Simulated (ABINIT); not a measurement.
LiBr (Fm-3m), treated twice.

```
Li Br
1.0
     0.00000    2.75065    2.75065
     2.75065    0.00000    2.75065
     2.75065    2.75065    0.00000
Li Br
1 1
Direct
  0.00000 0.00000 0.00000
  0.50000 0.50000 0.50000
```

The cell and positions come from the Crystallography Open Database and are kept as given unless a step says otherwise.

The first (ABINIT, G0W0 on PBE, norm-conserving files, 4×4×4 mesh, 225 bands, screening to 228.6 eV, Godby-Needs plasmon pole) moved the gap on the mesh from 4.94 eV to 7.12 eV.

Question: What gap does the second give (ABINIT, evGW0 on PBE, norm-conserving files, 4×4×4 mesh, 225 bands, screening to 228.6 eV, Godby-Needs plasmon pole, carried to self-consistency)?

7.46 eV, that is +0.34 eV from the first. Updating the levels in G widens the gap a little.

The 4×4×4 mesh is coarse for this cell, which bears on the long-range parts of exchange and screening.

The many-body steps are scalar-relativistic: spin-orbit coupling is not in them.

Wall times in the study that this comes from, which may hold more runs than are used here (ABINIT, PBE, LiBr, 2 atoms, cutoff 33 Ha), all on 4 MPI ranks of Arm Neoverse V1, shared host:

| run | k-mesh | bands | screening cutoff | frequencies | runs | wall time |
| --- | --- | --- | --- | --- | --- | --- |
| SCF | 6×6×6 | – | – | – | 1 | 5.3 s |
| states at fixed density | 4×4×4 | 233 | – | – | 1 | 32 s |
| screening | 4×4×4 | 225 | 8.4 Ha | plasmon pole | 1 | 37 s |
| G0W0 self-energy | 4×4×4 | 225 | 8.4 Ha | plasmon pole | 1 | 19 s |
| evGW0 self-energy, one cycle | 4×4×4 | 225 | 8.4 Ha | plasmon pole | 4 | 11 min each |

Each time is that of one step. Some steps read the files of earlier runs, which need not all be listed here.

[Paths, hosts, dates, memory and timing lines, banners, echoed tables and standing remarks are left out of the program output.]

[Logs are printed without paths, hosts, clocks, repeated set-up lines and the standing remarks that a program may print on its own settings, such as how far it seeks lower states.]

[Runs of the session that timed out or met a known fault of the program may be left out.]

[Hosts, paths, dates, database ids (printed as entryN), source tags and the programs' standing remarks are cut or masked in the printed files.]

[G0W0 gaps are taken among the corrected bands and points alone; a level outside them can change the order at an edge.]

[Where the unnamed code stands beside ABINIT at settings called matched, ABINIT's density can come from a denser mesh and the files from another edition; pairs whose starting gaps differed by over 0.03 eV were left out, so agreement reads better than it is.]
